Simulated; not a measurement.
## V_Zn in ZnSe (F-43m), charge 0

How does the lattice of ZnSe (F-43m) respond to V_Zn at charge 0, and which states lie at the filling edge? The model is a cell of 54 host atoms with 1 Zn taken out.

Calculated with an electronic-structure code; plane-wave PAW DFT, r2SCAN; relaxation and single points of a defect supercell.

## 1. The structure

The cell holds 53 atoms: 26 Zn and 27 Se. Its edges and angles: a = 12.017 Å, b = 12.017 Å, c = 12.017 Å, α = 60.0°, β = 60.0°, γ = 60.0°. It derives from ZnSe (space group F-43m). Nearest the centre at fractional (0.333, 0.667, 0.667): Se30 at 2.45 Å, Se34 at 2.45 Å, Se35 at 2.45 Å, Se18 at 2.45 Å, Zn50 at 4.01 Å, Zn46 at 4.01 Å, Zn52 at 4.01 Å, Zn29 at 4.01 Å.

Known beforehand: the electronic dielectric constant, 7.48, and the static one, 10.54, computed on the host (DFPT, PBEsol, on the r2SCAN cell), and a cell off the functional's own equilibrium shifts the ionic part.

The cell's shortest repeat is 12.0 Å.

## 2. Relaxing the atoms, r2SCAN

Random displacements of about 0.05 Å break the site symmetry at the start, so that the relaxation can reach a distorted minimum if there is one. Forces are taken at one point at (¼, ¼, ¼).

A first try with fixed occupations did not converge (100 cycles in all, 10 s). This run has a Fermi–Dirac width of 0.01 eV.

Contents of q0.relax_smeared/input.yaml:

```yaml
crystal:
  lattice:
    - [0.0, 8.4973275, 8.4973275]
    - [8.4973275, 0.0, 8.4973275]
    - [8.4973275, 8.4973275, 0.0]
  atoms:
    - { symbol: Zn, position: [0.0, 0.0, 0.0] }
    - { symbol: Se, position: [0.08333333, 0.08333333, 0.08333333] }
    - { symbol: Zn, position: [0.0, 0.0, 0.33333333] }
    - { symbol: Se, position: [0.08333333, 0.08333333, 0.41666667] }
    - { symbol: Zn, position: [0.0, 0.0, 0.66666667] }
    - { symbol: Se, position: [0.08333333, 0.08333333, 0.75] }
    - { symbol: Zn, position: [0.0, 0.33333333, 0.0] }
    - { symbol: Se, position: [0.08333333, 0.41666667, 0.08333333] }
    - { symbol: Zn, position: [0.0, 0.33333333, 0.33333333] }
    - { symbol: Se, position: [0.08333333, 0.41666667, 0.41666667] }
    - { symbol: Zn, position: [0.0, 0.33333333, 0.66666667] }
    - { symbol: Se, position: [0.08333333, 0.41666667, 0.75] }
    - { symbol: Zn, position: [0.0, 0.66666667, 0.0] }
    - { symbol: Se, position: [0.08333333, 0.75, 0.08333333] }
    - { symbol: Zn, position: [0.0, 0.66666667, 0.33333333] }
    - { symbol: Se, position: [0.08333333, 0.75, 0.41666667] }
    - { symbol: Zn, position: [0.0, 0.66666667, 0.66666667] }
    - { symbol: Se, position: [0.08333333, 0.75, 0.75] }
    - { symbol: Zn, position: [0.33333333, 0.0, 0.0] }
    - { symbol: Se, position: [0.41666667, 0.08333333, 0.08333333] }
    - { symbol: Zn, position: [0.33333333, 0.0, 0.33333333] }
    - { symbol: Se, position: [0.41666667, 0.08333333, 0.41666667] }
    - { symbol: Zn, position: [0.33333333, 0.0, 0.66666667] }
    - { symbol: Se, position: [0.41666667, 0.08333333, 0.75] }
    - { symbol: Zn, position: [0.33333333, 0.33333333, 0.0] }
    - { symbol: Se, position: [0.41666667, 0.41666667, 0.08333333] }
    - { symbol: Zn, position: [0.33333333, 0.33333333, 0.33333333] }
    - { symbol: Se, position: [0.41666667, 0.41666667, 0.41666667] }
    - { symbol: Zn, position: [0.33333333, 0.33333333, 0.66666667] }
    - { symbol: Se, position: [0.41666667, 0.41666667, 0.75] }
    - { symbol: Zn, position: [0.33333333, 0.66666667, 0.0] }
    - { symbol: Se, position: [0.41666667, 0.75, 0.08333333] }
    - { symbol: Zn, position: [0.33333333, 0.66666667, 0.33333333] }
    - { symbol: Se, position: [0.41666667, 0.75, 0.41666667] }
    - { symbol: Se, position: [0.41666667, 0.75, 0.75] }
    - { symbol: Zn, position: [0.66666667, 0.0, 0.0] }
    - { symbol: Se, position: [0.75, 0.08333333, 0.08333333] }
    - { symbol: Zn, position: [0.66666667, 0.0, 0.33333333] }
    - { symbol: Se, position: [0.75, 0.08333333, 0.41666667] }
    - { symbol: Zn, position: [0.66666667, 0.0, 0.66666667] }
    - { symbol: Se, position: [0.75, 0.08333333, 0.75] }
    - { symbol: Zn, position: [0.66666667, 0.33333333, 0.0] }
    - { symbol: Se, position: [0.75, 0.41666667, 0.08333333] }
    - { symbol: Zn, position: [0.66666667, 0.33333333, 0.33333333] }
    - { symbol: Se, position: [0.75, 0.41666667, 0.41666667] }
    - { symbol: Zn, position: [0.66666667, 0.33333333, 0.66666667] }
    - { symbol: Se, position: [0.75, 0.41666667, 0.75] }
    - { symbol: Zn, position: [0.66666667, 0.66666667, 0.0] }
    - { symbol: Se, position: [0.75, 0.75, 0.08333333] }
    - { symbol: Zn, position: [0.66666667, 0.66666667, 0.33333333] }
    - { symbol: Se, position: [0.75, 0.75, 0.41666667] }
    - { symbol: Zn, position: [0.66666667, 0.66666667, 0.66666667] }
    - { symbol: Se, position: [0.75, 0.75, 0.75] }
  host:
    repeats: [3, 3, 3]
    atoms:
      - { symbol: Zn, position: [0.0, 0.0, 0.0] }
      - { symbol: Se, position: [0.25, 0.25, 0.25] }
basis:
  ecutwfc: 500
  xc_grid: 2
hamiltonian:
  xc: r2scan
  pseudopotentials: { kind: paw, paw: { folder: soft_1 } }
kpoints:
  mp_grid: { grid: [1, 1, 1], shift: [0.25, 0.25, 0.25] }
scf:
  occupations: { method: fermi_dirac, width: 0.01 }
  max_iter: 100
output:
  forces: true
  charged_corrections:
    epsilon: 7.48
    static_epsilon: 10.54
    defect_position: [0.333333, 0.666667, 0.666667]
relax:
  f_tol: 0.02
  max_steps: 80
  random_displacement: { amplitude: 0.05, seed: 4559 }
checkpoint:
  write: "../q0.relax_smeared.run"
  compress: false
  write_wavefunctions: true
  write_every: 100000
```

On the command line:

```
dft run input.yaml --threads 6 --pin off --max-ram 37683MiB --backend cuda --events-out ev --progress --plain --runs-dir out
```

Numbers of over 12 decimals in the logs are rounded to 6 here.

The program printed:

```text
[... repeated set-up lines and file paths are left out, and long positions are rounded to six places ...]
Engine: dft, x86_64-unknown-linux-gnu
Pseudopotentials: kind: paw
Pseudopotential: Zn, paw, valence charge 12, recommended cutoff 500 eV (meta_gga), soft_1/Zn.paw
Pseudopotential: Se, paw, valence charge 16, recommended cutoff 500 eV (meta_gga), soft_1/Se.paw
Functional definition: r2SCAN
  parameter k0 = 0.174
  parameter k1 = 0.065
  parameter a1 = 4.9479
  exchange = r2scan_x(k0 = k0, k1 = k1, a1 = a1)
  correlation = r2scan_c
device memory: the entry about to start is reckoned to put 6.6 GiB on a device that reports 78.6 GiB free
GPU FFT provider: cuFFT
GPU libraries: cuBLAS 13.8.2, cuFFT 12.4.0, cuSOLVER 12.3.4
Crystal: 53 atoms, lattice volume = 1227.092 Å³
Basis set: ecut = 500 eV, 30923 PW (Γ), exchange–correlation on 180×180×180 points (8 copies of the dense FFT grid, shifted against one another)
Bands: 447, of which v1, the nominal top of the filled ones, is band 372 counted from 1 (371 counted from 0)
Symmetry: 1 space group operations
k-points: 1
Non-local potential: Zn, projectors of the file, l = 0: 2, l = 1: 2, l = 2: 3, l = 3: 1
Non-local potential: Se, projectors of the file, l = 0: 2, l = 1: 2, l = 2: 3, l = 3: 1
PAW form: soft (Blöchl's): semilocal exchange-correlation on the pseudo side does not see the compensation charge
PAW frozen core: Zn, regenerated for the run's functional (the file was generated under x = pbe(κ = 0.804, μ = 0.219515), c = pbe(β = 0.066725))
PAW frozen core: Se, regenerated for the run's functional (the file was generated under x = pbe(κ = 0.804, μ = 0.219515), c = pbe(β = 0.066725))
PAW one-centre angular grid: Zn, 590 points (default); XC on 160 Gauss nodes
PAW one-centre angular grid: Se, 590 points (default); XC on 160 Gauss nodes
Initial density: superposition of atomic densities (chi_scale 0.1, normalization cell, long waves kept (reshape's long-wave potential 0.18 eV rms))
Initial wavefunctions: pseudopotential atomic-orbital guess
GPU buffer pool allocated for 729000 grid points (all kernels)
GPU transforms: local potential and band sums: pruned to the plane-wave sphere, on 90×90×90
Functional: x = r2scan, c = r2scan; τ floored in thin density (d = 2e-4 eV/Å³)
SCF iter   1: F=—  HF=-234424.589515 eV  |F-HF|=—  |Δ(HF+E_count)|=         —  Δρ=7.20e-2  dr2=3.76e1  dr2_τ=1.79e-1  ethr=3.10e-3  ⟨swp⟩=5.0  Hψ=1642  notcnv=0  defer=50
preconditioner: auto → LDOS  [insulator: Δε(μ)=0.045 eV  Ē_g=12.585 eV  σ=0.010 eV  W_gap=0.81  n_scr=330 (ndim 8)  ℏωp=23.1 eV  f_vac=0.064  D(μ)=34.96/eV (n_scr^D=258)  ε∞_Penn≈4.4  β→1.0]
SCF iter   2: F=—  HF=-234432.417377 eV  |F-HF|=—  |Δ(HF+E_count)|=    7.83e0  Δρ=8.31e-2  dr2=4.93e1  dr2_τ=1.95e-1  ethr=3.10e-3  ⟨swp⟩=3.0  Hψ=861  notcnv=0  defer=66
SCF iter   3: F=—  HF=-234416.162167 eV  |F-HF|=—  |Δ(HF+E_count)|=    1.63e1  Δρ=1.14e-2  dr2=2.49e0  dr2_τ=1.71e-2  ethr=3.10e-3  ⟨swp⟩=2.0  Hψ=734  notcnv=0  defer=66
SCF iter   4: F=—  HF=-234415.918801 eV  |F-HF|=—  |Δ(HF+E_count)|=   2.43e-1  Δρ=7.64e-3  dr2=1.47e0  dr2_τ=6.51e-3  ethr=3.35e-4  ⟨swp⟩=3.0  Hψ=734  notcnv=0  defer=66
SCF iter   5: F=—  HF=-234415.966749 eV  |F-HF|=—  |Δ(HF+E_count)|=   4.79e-2  Δρ=6.79e-3  dr2=1.18e0  dr2_τ=2.88e-3  ethr=1.97e-4  ⟨swp⟩=3.0  Hψ=491  notcnv=0  defer=66
SCF iter   6: F=—  HF=-234415.945282 eV  |F-HF|=—  |Δ(HF+E_count)|=   2.15e-2  Δρ=6.11e-3  dr2=8.43e-1  dr2_τ=1.63e-3  ethr=1.58e-4  ⟨swp⟩=3.0  Hψ=601  notcnv=0  defer=66
SCF iter   7: F=—  HF=-234415.893185 eV  |F-HF|=—  |Δ(HF+E_count)|=   5.21e-2  Δρ=4.05e-3  dr2=4.75e-1  dr2_τ=5.74e-4  ethr=1.13e-4  ⟨swp⟩=2.0  Hψ=523  notcnv=0  defer=66
SCF iter   8: F=—  HF=-234415.879292 eV  |F-HF|=—  |Δ(HF+E_count)|=   1.39e-2  Δρ=2.78e-3  dr2=2.75e-1  dr2_τ=3.31e-4  ethr=6.38e-5  ⟨swp⟩=2.0  Hψ=604  notcnv=0  defer=66
SCF iter   9: F=—  HF=-234415.865454 eV  |F-HF|=—  |Δ(HF+E_count)|=   1.38e-2  Δρ=2.17e-3  dr2=1.97e-1  dr2_τ=1.68e-4  ethr=3.70e-5  ⟨swp⟩=2.0  Hψ=568  notcnv=0  defer=66
SCF iter  10: F=—  HF=-234415.859289 eV  |F-HF|=—  |Δ(HF+E_count)|=   6.17e-3  Δρ=1.77e-3  dr2=1.35e-1  dr2_τ=1.76e-4  ethr=2.64e-5  ⟨swp⟩=2.0  Hψ=389  notcnv=0  defer=66
SCF iter  11: F=—  HF=-234415.849908 eV  |F-HF|=—  |Δ(HF+E_count)|=   9.38e-3  Δρ=1.33e-3  dr2=7.17e-2  dr2_τ=8.28e-5  ethr=1.81e-5  ⟨swp⟩=3.0  Hψ=605  notcnv=0  defer=66
SCF iter  12: F=—  HF=-234415.840318 eV  |F-HF|=—  |Δ(HF+E_count)|=   9.59e-3  Δρ=1.05e-3  dr2=4.81e-2  dr2_τ=4.61e-5  ethr=9.64e-6  ⟨swp⟩=2.0  Hψ=523  notcnv=0  defer=66
SCF iter  13: F=—  HF=-234415.836959 eV  |F-HF|=—  |Δ(HF+E_count)|=   3.36e-3  Δρ=7.87e-4  dr2=2.32e-2  dr2_τ=3.59e-5  ethr=6.46e-6  ⟨swp⟩=3.0  Hψ=495  notcnv=0  defer=66
SCF iter  14: F=—  HF=-234415.835559 eV  |F-HF|=—  |Δ(HF+E_count)|=   1.40e-3  Δρ=5.57e-4  dr2=1.30e-2  dr2_τ=1.57e-5  ethr=3.12e-6  ⟨swp⟩=3.0  Hψ=510  notcnv=0  defer=66
SCF iter  15: F=—  HF=-234415.835947 eV  |F-HF|=—  |Δ(HF+E_count)|=   3.87e-4  Δρ=4.73e-4  dr2=7.95e-3  dr2_τ=1.40e-5  ethr=1.74e-6  ⟨swp⟩=3.0  Hψ=485  notcnv=0  defer=66
SCF iter  16: F=—  HF=-234415.832529 eV  |F-HF|=—  |Δ(HF+E_count)|=   3.42e-3  Δρ=3.28e-4  dr2=3.18e-3  dr2_τ=5.22e-6  ethr=1.07e-6  ⟨swp⟩=2.0  Hψ=558  notcnv=0  defer=66
SCF iter  17: F=—  HF=-234415.832207 eV  |F-HF|=—  |Δ(HF+E_count)|=   3.21e-4  Δρ=2.42e-4  dr2=1.71e-3  dr2_τ=2.79e-6  ethr=4.27e-7  ⟨swp⟩=2.0  Hψ=397  notcnv=0  defer=66
SCF iter  18: F=—  HF=-234415.832029 eV  |F-HF|=—  |Δ(HF+E_count)|=   1.78e-4  Δρ=1.96e-4  dr2=8.88e-4  dr2_τ=2.59e-6  ethr=2.29e-7  ⟨swp⟩=2.0  Hψ=588  notcnv=0  defer=66
SCF iter  19: F=—  HF=-234415.831895 eV  |F-HF|=—  |Δ(HF+E_count)|=   1.34e-4  Δρ=1.02e-4  dr2=3.65e-4  dr2_τ=6.63e-7  ethr=1.19e-7  ⟨swp⟩=2.0  Hψ=585  notcnv=0  defer=66
SCF iter  20: F=—  HF=-234415.831865 eV  |F-HF|=—  |Δ(HF+E_count)|=   2.96e-5  Δρ=7.79e-5  dr2=1.98e-4  dr2_τ=3.51e-7  ethr=4.90e-8  ⟨swp⟩=2.0  Hψ=578  notcnv=0  defer=66
SCF iter  21: F=—  HF=-234415.831847 eV  |F-HF|=—  |Δ(HF+E_count)|=   1.88e-5  Δρ=5.43e-5  dr2=1.08e-4  dr2_τ=1.70e-7  ethr=2.66e-8  ⟨swp⟩=2.0  Hψ=581  notcnv=0  defer=66
SCF iter  22: F=—  HF=-234415.831839 eV  |F-HF|=—  |Δ(HF+E_count)|=   7.23e-6  Δρ=4.30e-5  dr2=7.62e-5  dr2_τ=1.03e-7  ethr=1.45e-8  ⟨swp⟩=2.0  Hψ=476  notcnv=0  defer=66
SCF iter  23: F=—  HF=-234415.831833 eV  |F-HF|=—  |Δ(HF+E_count)|=   6.89e-6  Δρ=3.69e-5  dr2=4.74e-5  dr2_τ=6.49e-8  ethr=1.02e-8  ⟨swp⟩=2.0  Hψ=475  notcnv=0  defer=66
SCF iter  24: F=—  HF=-234415.831827 eV  |F-HF|=—  |Δ(HF+E_count)|=   5.51e-6  Δρ=2.40e-5  dr2=2.36e-5  dr2_τ=3.74e-8  ethr=6.37e-9  ⟨swp⟩=2.0  Hψ=475  notcnv=0  defer=66
[...]
SCF iter   5: F=—  HF=-234416.567650 eV  |F-HF|=—  |Δ(HF+E_count)|=   5.51e-4  Δρ=9.52e-4  dr2=3.85e-2  dr2_τ=3.91e-5  ethr=8.52e-6  ⟨swp⟩=2.0  Hψ=387  notcnv=0  defer=66
SCF iter   6: F=—  HF=-234416.567152 eV  |F-HF|=—  |Δ(HF+E_count)|=   4.98e-4  Δρ=4.90e-4  dr2=1.00e-2  dr2_τ=2.18e-5  ethr=5.17e-6  ⟨swp⟩=2.0  Hψ=388  notcnv=0  defer=66
SCF iter   7: F=—  HF=-234416.567762 eV  |F-HF|=—  |Δ(HF+E_count)|=   6.10e-4  Δρ=2.25e-4  dr2=1.54e-3  dr2_τ=5.03e-6  ethr=1.35e-6  ⟨swp⟩=2.0  Hψ=533  notcnv=0  defer=66
SCF iter   8: F=—  HF=-234416.561031 eV  |F-HF|=—  |Δ(HF+E_count)|=   6.73e-3  Δρ=1.49e-4  dr2=9.45e-4  dr2_τ=1.04e-6  ethr=2.07e-7  ⟨swp⟩=2.0  Hψ=384  notcnv=0  defer=66
SCF iter   9: F=—  HF=-234416.562322 eV  |F-HF|=—  |Δ(HF+E_count)|=   1.29e-3  Δρ=1.27e-4  dr2=6.84e-4  dr2_τ=5.11e-7  ethr=1.27e-7  ⟨swp⟩=1.0  Hψ=381  notcnv=0  defer=66
SCF iter  10: F=—  HF=-234416.560893 eV  |F-HF|=—  |Δ(HF+E_count)|=   1.43e-3  Δρ=9.32e-5  dr2=2.80e-4  dr2_τ=7.55e-7  ethr=9.20e-8  ⟨swp⟩=2.0  Hψ=503  notcnv=0  defer=66
SCF iter  11: F=—  HF=-234416.560863 eV  |F-HF|=—  |Δ(HF+E_count)|=   3.10e-5  Δρ=6.50e-5  dr2=1.36e-4  dr2_τ=4.02e-7  ethr=3.76e-8  ⟨swp⟩=2.0  Hψ=639  notcnv=0  defer=66
SCF iter  12: F=—  HF=-234416.560850 eV  |F-HF|=—  |Δ(HF+E_count)|=   1.23e-5  Δρ=4.34e-5  dr2=6.46e-5  dr2_τ=8.14e-8  ethr=1.83e-8  ⟨swp⟩=2.0  Hψ=436  notcnv=0  defer=66
SCF iter  13: F=—  HF=-234416.562645 eV  |F-HF|=—  |Δ(HF+E_count)|=   1.80e-3  Δρ=3.43e-5  dr2=4.17e-5  dr2_τ=7.09e-8  ethr=8.68e-9  ⟨swp⟩=2.0  Hψ=690  notcnv=0  defer=66
SCF iter  14: F=—  HF=-234416.562640 eV  |F-HF|=—  |Δ(HF+E_count)|=   5.26e-6  Δρ=2.68e-5  dr2=2.46e-5  dr2_τ=5.63e-8  ethr=5.61e-9  ⟨swp⟩=2.0  Hψ=635  notcnv=0  defer=66
SCF iter  15: F=—  HF=-234416.562637 eV  |F-HF|=—  |Δ(HF+E_count)|=   2.68e-6  Δρ=1.89e-5  dr2=1.08e-5  dr2_τ=1.82e-8  ethr=3.30e-9  ⟨swp⟩=2.0  Hψ=586  notcnv=0  defer=66
SCF iter  16: F=—  HF=-234416.562636 eV  |F-HF|=—  |Δ(HF+E_count)|=   1.33e-6  Δρ=1.47e-5  dr2=6.89e-6  dr2_τ=1.20e-8  ethr=1.45e-9  ⟨swp⟩=2.0  Hψ=594  notcnv=0  defer=66
SCF iter  17: F=—  HF=-234416.562635 eV  |F-HF|=—  |Δ(HF+E_count)|=   6.68e-7  Δρ=1.02e-5  dr2=3.07e-6  dr2_τ=6.34e-9  ethr=9.27e-10  ⟨swp⟩=2.0  Hψ=533  notcnv=0  defer=66
SCF iter  18: F=—  HF=-234416.562635 eV  |F-HF|=—  |Δ(HF+E_count)|=   3.70e-7  Δρ=8.12e-6  dr2=1.59e-6  dr2_τ=4.36e-9  ethr=4.13e-10  ⟨swp⟩=2.0  Hψ=559  notcnv=0  defer=66
SCF iter  19: F=—  HF=-234416.562635 eV  |F-HF|=—  |Δ(HF+E_count)|=   2.46e-7  Δρ=4.81e-6  dr2=7.37e-7  dr2_τ=1.91e-9  ethr=2.14e-10  ⟨swp⟩=2.0  Hψ=593  notcnv=0  defer=66
SCF iter  20: F=—  HF=-234416.562635 eV  |F-HF|=—  |Δ(HF+E_count)|=   5.54e-8  Δρ=2.91e-6  dr2=2.69e-7  dr2_τ=5.32e-10  ethr=9.91e-11  ⟨swp⟩=2.0  Hψ=594  notcnv=0  defer=66
SCF iter  21: F=—  HF=-234416.562635 eV  |F-HF|=—  |Δ(HF+E_count)|=   2.08e-8  Δρ=2.55e-6  dr2=1.93e-7  dr2_τ=3.07e-10  ethr=3.62e-11  ⟨swp⟩=2.0  Hψ=558  notcnv=0  defer=66
SCF iter  22: F=—  HF=-234416.562635 eV  |F-HF|=—  |Δ(HF+E_count)|=   1.61e-8  Δρ=1.81e-6  dr2=1.27e-7  dr2_τ=1.61e-10  ethr=2.59e-11  ⟨swp⟩=2.0  Hψ=555  notcnv=0  defer=66
SCF iter  23: F=-234416.562635 eV  HF=-234416.562635 eV  |F-HF|=5.48e-8  |Δ(HF+E_count)|=   1.64e-8  Δρ=1.35e-6  dr2=6.01e-8  dr2_τ=1.43e-10  ethr=1.34e-11  ⟨swp⟩=3.0  Hψ=1197  notcnv=0
SCF 7 converged in 23 iterations: F = -234416.562635 eV  dr2 = 6.01e-8
relax step   7: F+E_penalty+E_count = -234416.56263466 eV  Δ(F+E_penalty+E_count) = -1.331e-3 eV  max|allowed force component| = 5.696e-3 eV/Å  Δτ_max = 0.0199 Å  (23 SCF iters, accepted)
NSCF: frozen V_eff on 1 k-points
the band table was solved once a step of the walk had ended and its energy, with any forces and stress, was formed, with the checks that follow a solve (1948 applications of the Hamiltonian). They found nothing against the state; [...]
iter 1 solved again at ethr=8.04e-12 eV; its pass at ethr=3.10e-3 eV (dr2=5.98e-8 eV) is discarded
SCF iter   1: F=—  HF=-234416.562635 eV  |F-HF|=—  |Δ(HF+E_count)|=         —  Δρ=1.35e-6  dr2=6.00e-8  dr2_τ=1.43e-10  ethr=8.04e-12  ⟨swp⟩=2.0  Hψ=1479  notcnv=0
SCF iter   2: F=-234416.562635 eV  HF=-234416.562635 eV  |F-HF|=4.02e-8  |Δ(HF+E_count)|=   1.34e-9  Δρ=1.17e-6  dr2=4.25e-8  dr2_τ=1.03e-10  ethr=8.04e-12  ⟨swp⟩=3.0  Hψ=1196  notcnv=0
SCF 8 converged in 2 iterations: F = -234416.562635 eV  dr2 = 4.25e-8
NSCF: frozen V_eff on 1 k-points
the band table was solved once a step of the walk had ended and its energy, with any forces and stress, was formed, with the checks that follow a solve (1613 applications of the Hamiltonian). They found nothing against the state; [...]
SCF converged after 2 iterations
Free energy (F): -234416.562635 eV
Harris-Foulkes:  -234416.562635 eV  (|F-HF|=4.02e-8)
Internal energy: -234416.534909 eV  (E = F + TS)
E sigma→0 (E₀):  -234416.548772 eV
Entropy (-TS):   -0.027726 eV (-0.523 meV/atom)
Fermi energy:    6.095748 eV
--- Per-component energies (eV) ---
  E_band       = -11109.103973
  E_kinetic    = 6794.330768
  E_local      = -129718.074377  (includes V_loc(G=0)·N_el)
  E_nonlocal   = 11931.255317
  E_hartree    = 60194.108032
  E_xc         = -3992.760957
  E_vxc        = -3947.776416  (∫ρ·V_xc dr)
  E_paw        = -107655.666877  (= ΣΔE_a)
  E_vpaw       = -16754.331732  (= ΣTr[D̂ρ^β])
  E_aug_tail   = 0.001836  (compensation charges beyond the density's cutoff)
  E_vtau       = 197.275810  (kinetic-family band-sum trace: ∫τ·v_τ [+ j·A + Jᵃ·Aᵃ] dr)
  E_ewald      = -71917.332091
  E_core_change = -52.396559  (= ΣΔE_core)
  E_smearing   = -0.027726  (= −TS)
  E_closure    = 0.000000  (closes the sum)
  Σ components = -234416.562635   (vs F -234416.562635, Δ=0.00e0)
--- Forces (eV/Å), atoms counted from 1 ---
  atom   1  Zn     0.00097264    -0.00071265    -0.00007277
  atom   2  Se    -0.00167646     0.00083891    -0.00009737
  [... 14 atoms left out ...]
  atom  17  Zn    -0.00242244     0.00166782     0.00148116
  atom  18  Se    -0.00467507    -0.00122908    -0.00245585
  [... 10 atoms left out ...]
  atom  29  Zn     0.00330360    -0.00355359     0.00138866
  atom  30  Se     0.00045135    -0.00341758    -0.00209898
  [... 2 atoms left out ...]
  atom  33  Zn     0.00097122    -0.00139325    -0.00418468
  atom  34  Se     0.00058107     0.00027122    -0.00073909
  atom  35  Se    -0.00259011    -0.00410432     0.00077356
  [... 10 atoms left out ...]
  atom  46  Zn     0.00121033     0.00144704     0.00184985
  [... 3 atoms left out ...]
  atom  50  Zn     0.00040947     0.00233388     0.00027263
  [... 1 atom left out ...]
  atom  52  Zn     0.00341173    -0.00020978    -0.00028210
  [... 1 atom left out ...]
  max |Σ_I F_I| component: 1.58e-4 eV/Å
--- Band table (eV) ---
  k-point 0: bands = ["-41.6999", "-41.6998", "-41.6998", "-41.6954", [... 439 left out ...] "14.1334", "14.1402", "14.1404", "14.2406"]
--- Relaxed structure (7 steps of the walk, 6 accepted, 0 SCFs on fresh bases) ---
  F+E_penalty+E_count = -234416.56263466 eV   max|allowed force component| = 5.696e-3 eV/Å
  atoms:
    - { symbol: Zn, position: [0.001184, -0.000856, -0.000818] }
    - { symbol: Se, position: [0.083393, 0.083060, 0.083064] }
    [... 14 atoms left out ...]
    - { symbol: Zn, position: [0.000367, 0.669574, 0.669631] }
    - { symbol: Se, position: [0.087251, 0.748320, 0.748365] }
    [... 10 atoms left out ...]
    - { symbol: Zn, position: [0.336419, 0.333431, 0.669615] }
    - { symbol: Se, position: [0.415164, 0.420332, 0.748323] }
    [... 2 atoms left out ...]
    - { symbol: Zn, position: [0.336432, 0.669556, 0.333607] }
    - { symbol: Se, position: [0.415058, 0.748287, 0.420546] }
    - { symbol: Se, position: [0.408804, 0.741877, 0.742060] }
    [... 10 atoms left out ...]
    - { symbol: Zn, position: [0.661122, 0.335410, 0.669321] }
    [... 3 atoms left out ...]
    - { symbol: Zn, position: [0.661012, 0.669366, 0.335500] }
    [... 1 atom left out ...]
    - { symbol: Zn, position: [0.653417, 0.671419, 0.671498] }
    [... 1 atom left out ...]
```

The job ended after 21 s (1 × NVIDIA H100 80GB HBM3 with 6 threads of AMD EPYC 7R13 (Zen 3), shared host; peak memory 2.3 GiB).

The steps of the relaxation:

| step | energy less that of the first step (eV) | largest force component (eV/Å) |
| --- | --- | --- |
| 1 | 0.0000 | 0.6126 |
| 2 | -0.6137 | 0.2885 |
| 3 | -0.6981 | 0.1446 |
| 4 | -0.7273 | 0.0513 |
| 5 | -0.7295 | 0.0281 |
| 6 | -0.6840 | 0.2019 |
| 7 | -0.7308 | 0.0057 |

Relaxation step 6 was tried and not accepted.

The atoms that moved most (Å, from the sites as typed, ahead of the random displacement, the mean shift of all atoms taken out):

| atom | dx | dy | dz | length |
| --- | --- | --- | --- | --- |
| Se35 | -0.132 | -0.131 | -0.132 | 0.228 |
| Zn23 | -0.070 | 0.085 | -0.070 | 0.130 |
| Zn31 | -0.068 | -0.068 | 0.087 | 0.130 |
| Zn52 | 0.086 | -0.068 | -0.069 | 0.129 |
| Zn33 | 0.031 | 0.032 | 0.055 | 0.071 |
| Zn17 | 0.054 | 0.032 | 0.031 | 0.070 |
| Zn29 | 0.030 | 0.055 | 0.031 | 0.070 |
| Zn50 | 0.046 | -0.026 | -0.021 | 0.057 |

The largest force component ends at 0.0057 eV/Å, within the tolerance of 0.02 eV/Å. The energy fell by 0.73 eV, counted from the randomly displaced start.

The atoms nearest to the centre after the run:

| atom | distance (Å) |
| --- | --- |
| Se35 | 2.218 |
| Se18 | 2.415 |
| Se34 | 2.415 |
| Se30 | 2.417 |
| Zn23 | 3.902 |
| Zn31 | 3.904 |
| Zn52 | 3.905 |
| Zn5 | 3.958 |
| Zn25 | 3.959 |
| Zn50 | 3.959 |
| Zn13 | 3.959 |
| Zn21 | 3.959 |
| Zn46 | 3.960 |
| Zn17 | 3.966 |
| Zn33 | 3.967 |
| Zn29 | 3.969 |

[end of part 1 of 2]

[Logs are printed without paths, hosts, clocks, repeated set-up lines and the standing remarks that a program may print on its own settings, such as how far it seeks lower states.]

[Hosts, paths, dates, database ids (printed as entryN), source tags and the programs' standing remarks are cut or masked in the printed files.]

[A defect's name tells the site on which it was built; relaxed atoms can leave that site.]

[For some hosts the program warned that the k-mesh of the response run may be too coarse for force constants and the static dielectric constant; such warnings are not shown here.]
